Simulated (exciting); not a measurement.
# Core excitons at the Se K edge of BeSe

How far do the exchange and direct terms reshape the Se K edge of BeSe?

Method: X-ray absorption, core-level Bethe-Salpeter equation, exchange and statically screened direct term, Tamm-Dancoff, all-electron LAPW+lo LDA, in exciting sodium.

The database entry behind the starting cell differs from later determinations by our own check (about 1.3 % short), so it need not match the best structure at ambient conditions.

### Step 1. Starting point

Symmetry: F-43m, No. 216, cubic system. Conventional cell: a = 5.070 Å, b = 5.070 Å, c = 5.070 Å, α = 90.00°, β = 90.00°, γ = 90.00°. Nearest to Se lie 4 Be at 2.20 Å. Be has 4 Se at 2.20 Å nearest. Farther neighbours and most contacts between anions are not listed.

Structure file:

```
Se Be
1.0
     0.00000    2.53500    2.53500
     2.53500    0.00000    2.53500
     2.53500    2.53500    0.00000
Se Be
1 1
Direct
  0.75000 0.75000 0.75000
  0.00000 0.00000 0.00000
```

Differences between curves are given as r.m.s. difference over r.m.s. height.

### Step 2. The self-consistent potential

The species files are the program's own, with muffin-tin radii set in the input.

input.xml reads:

```
<input>
  <title>BeSe</title>
  <structure speciespath="." autormt="false" epslat="1.0e-5">
    <crystal>
      <basevect>0.0000000000 4.7904557250 4.7904557250</basevect>
      <basevect>4.7904557250 0.0000000000 4.7904557250</basevect>
      <basevect>4.7904557250 4.7904557250 0.0000000000</basevect>
    </crystal>
    <species speciesfile="Se.xml" rmt="2.240">
      <atom coord="0.7500000000 0.7500000000 0.7500000000"/>
    </species>
    <species speciesfile="Be.xml" rmt="1.784">
      <atom coord="0.0000000000 0.0000000000 0.0000000000"/>
    </species>
  </structure>
  <groundstate do="fromscratch" xctype="LDA_PW" ngridk="5 5 5" rgkmax="7" gmaxvr="14" nempty="8" swidth="0.001" maxscl="100" epsengy="1e-5"/>
</input>
```

On the command line:

```bash
$ OMP_NUM_THREADS=1 mpirun -n 2 exciting
```

Log:

```text
EXCITING SODIUM started
********************************************************************************
* Ground-state run starting from atomic densities                              *
********************************************************************************
+ Starting initialization                                                      +
 Lattice vectors (cartesian) :
      0.0000000000      4.7904557250      4.7904557250
      4.7904557250      0.0000000000      4.7904557250
      4.7904557250      4.7904557250      0.0000000000
 Reciprocal lattice vectors (cartesian) :
     -0.6558024610      0.6558024610      0.6558024610
      0.6558024610     -0.6558024610      0.6558024610
      0.6558024610      0.6558024610     -0.6558024610
 Unit cell volume                           :     219.8672211689
 Brillouin zone volume                      :       1.1281818732
 Species :    1 (Se)
     parameters loaded from                 :    Se.xml
     name                                   :    selenium
     nuclear charge                         :     -34.00000000
     electronic charge                      :      34.00000000
     atomic mass                            :  143935.27480000
     muffin-tin radius                      :       2.24000000
     # of radial points in muffin-tin       :     350
     atomic positions (lattice) :
       1 :   0.00000000  0.00000000  0.00000000
 Species :    2 (Be)
     parameters loaded from                 :    Be.xml
     name                                   :    beryllium
     nuclear charge                         :      -4.00000000
     electronic charge                      :       4.00000000
     atomic mass                            :   16428.20279000
     muffin-tin radius                      :       1.78400000
     # of radial points in muffin-tin       :     250
     atomic positions (lattice) :
       1 :   0.25000000  0.25000000  0.25000000
 Total number of atoms per unit cell        :       2
 Spin treatment                             :    spin-unpolarised
 Number of Bravais lattice symmetries       :      48
 Number of crystal symmetries               :      24
 k-point grid                               :       5    5    5
 Total number of k-points                   :      14
 k-point set is reduced with crystal symmetries
 R^MT_min * |G+k|_max (rgkmax)              :       7.00000000
 Species with R^MT_min                      :       2 (Be)
 Maximum |G+k| for APW functions            :       3.92376682
 Maximum |G| for potential and density      :      14.00000000
 G-vector grid sizes                        :      32    32    32
 Total number of G-vectors                  :   10081
 Maximum angular momentum used for
     APW functions                          :       8
     computing H and O matrix elements      :       8
     potential and density                  :       8
     inner part of muffin-tin               :       2
 Total nuclear charge                       :     -38.00000000
 Total electronic charge                    :      38.00000000
 Total core charge                          :      20.00000000
 Total valence charge                       :      18.00000000
 Number of empty states                     :       8
 Total number of valence states             :      18
 Maximum Hamiltonian size                   :     244
 Maximum number of plane-waves              :     229
 Total number of local-orbitals             :      15
 Exchange-correlation type                  :       3
     Perdew-Wang, Phys. Rev. B 45, 13244 (1992)
 Smearing scheme                            :    Gaussian
 Smearing width                             :       0.00100000
 Using multisecant Broyden potential mixing
+ Ending initialization                                                        +
********************************************************************************
* Groundstate module started                                                   *
********************************************************************************
 Output level for this task is set to normal
+ Self-consistent loop started                                                 +
 Density and potential initialised from atomic data
+ SCF iteration number :    1                                                  +
 Total energy                               :     -2442.43733190
 _______________________________________________________________
 Fermi energy                               :         0.19833379
 Kinetic energy                             :      2497.90740227
 Coulomb energy                             :     -4852.73529448
 Exchange energy                            :       -84.28438366
 Correlation energy                         :        -3.32505603
 DOS at Fermi energy (states/Ha/cell)       :         0.00000000
 Electron charges :
     core                                   :        20.00000000
     core leakage                           :         0.00154073
     valence                                :        18.00000000
     interstitial                           :         2.91622789
     charge in muffin-tin spheres :
                  atom     1    Se          :        32.24366414
                  atom     2    Be          :         2.84010797
     total charge in muffin-tins            :        35.08377211
     total charge                           :        38.00000000
 Estimated fundamental gap                  :         0.10746752
        valence-band maximum at    1      0.0000  0.0000  0.0000
     conduction-band minimum at   10      0.4000  0.4000  0.0000
[... further iterations ...]
| Convergence targets achieved. Performing final SCF iteration                 +
 Total energy                               :     -2441.75926830
 _______________________________________________________________
 Fermi energy                               :         0.21185172
 Kinetic energy                             :      2498.66987126
 Coulomb energy                             :     -4852.82765269
 Exchange energy                            :       -84.27729270
 Correlation energy                         :        -3.32419416
 DOS at Fermi energy (states/Ha/cell)       :         0.00000000
 Electron charges :
     core                                   :        20.00000000
     core leakage                           :         0.00153041
     valence                                :        18.00000000
     interstitial                           :         2.98072827
     charge in muffin-tin spheres :
                  atom     1    Se          :        32.21949442
                  atom     2    Be          :         2.79977730
     total charge in muffin-tins            :        35.01927173
     total charge                           :        38.00000000
 Estimated fundamental gap                  :         0.09750105
        valence-band maximum at    1      0.0000  0.0000  0.0000
     conduction-band minimum at   10      0.4000  0.4000  0.0000
+ Self-consistent loop stopped                                                 +
 STATE.OUT is written
********************************************************************************
* Groundstate module stopped                                                   *
********************************************************************************
 Total time spent (seconds)                 :        11.15
| EXCITING SODIUM stopped                                                      =
```

Wall time 12 s (2 MPI ranks of Intel Xeon Platinum 8375C at 2.90GHz (Ice Lake), shared host).

The mesh shows a gap of 2.65 eV. Core levels (Dirac, from the valence top):

| atom | level | energy (eV) |
| --- | --- | --- |
| Se | 2s1/2 | -1597.5 |
| Se | 2p1/2 | -1433.8 |
| Se | 2p3/2 | -1392.2 |
| Se | 3s1/2 | -206.1 |
| Se | 3p1/2 | -150.1 |
| Se | 3p3/2 | -144.2 |
| Be | 1s1/2 | -98.2 |

### Step 3. A richer basis for the empty states

Each species file gets more local orbitals, built from u and its energy derivative at 0.15 Ha and u at 0.9 Ha.

input.xml is that of step 2.

SPECIES.xml, added lines reads:

```
<lo l="L">  <!-- L = 0, 1, 2 -->
  <wf matchingOrder="0" trialEnergy="0.1500" searchE="false"/>
  <wf matchingOrder="1" trialEnergy="0.1500" searchE="false"/>
  <wf matchingOrder="0" trialEnergy="0.9000" searchE="false"/>
</lo>
```

On the command line:

```bash
$ OMP_NUM_THREADS=1 mpirun -n 2 exciting
```

Log:

```text
EXCITING SODIUM started
********************************************************************************
* Ground-state run starting from atomic densities                              *
********************************************************************************
+ Starting initialization                                                      +
[... lattice and species ...]
 Spin treatment                             :    spin-unpolarised
 Number of Bravais lattice symmetries       :      48
[...]
valence-band maximum at    1      0.0000  0.0000  0.0000
     conduction-band minimum at   10      0.4000  0.4000  0.0000
+ Self-consistent loop stopped                                                 +
 STATE.OUT is written
********************************************************************************
* Groundstate module stopped                                                   *
********************************************************************************
 Total time spent (seconds)                 :         9.97
| EXCITING SODIUM stopped                                                      =
[key lines of the parts left out:]
Total energy                               :     -2441.75949936
Fermi energy                               :         0.21202175
```

Wall time 12 s (2 MPI ranks).

Against the first ground state the total energy moves by -3 meV an atom and the gap by -0.01 eV.

(Part 1 of 3 ends here.)

[Banner, clock and machine lines of the logs are left out without a mark of their own.]

[Logs are printed without paths, hosts, clocks, repeated set-up lines and the standing remarks that a program may print on its own settings, such as how far it seeks lower states.]

[Hosts, paths, dates, database ids (printed as entryN), source tags and the programs' standing remarks are cut or masked in the printed files.]
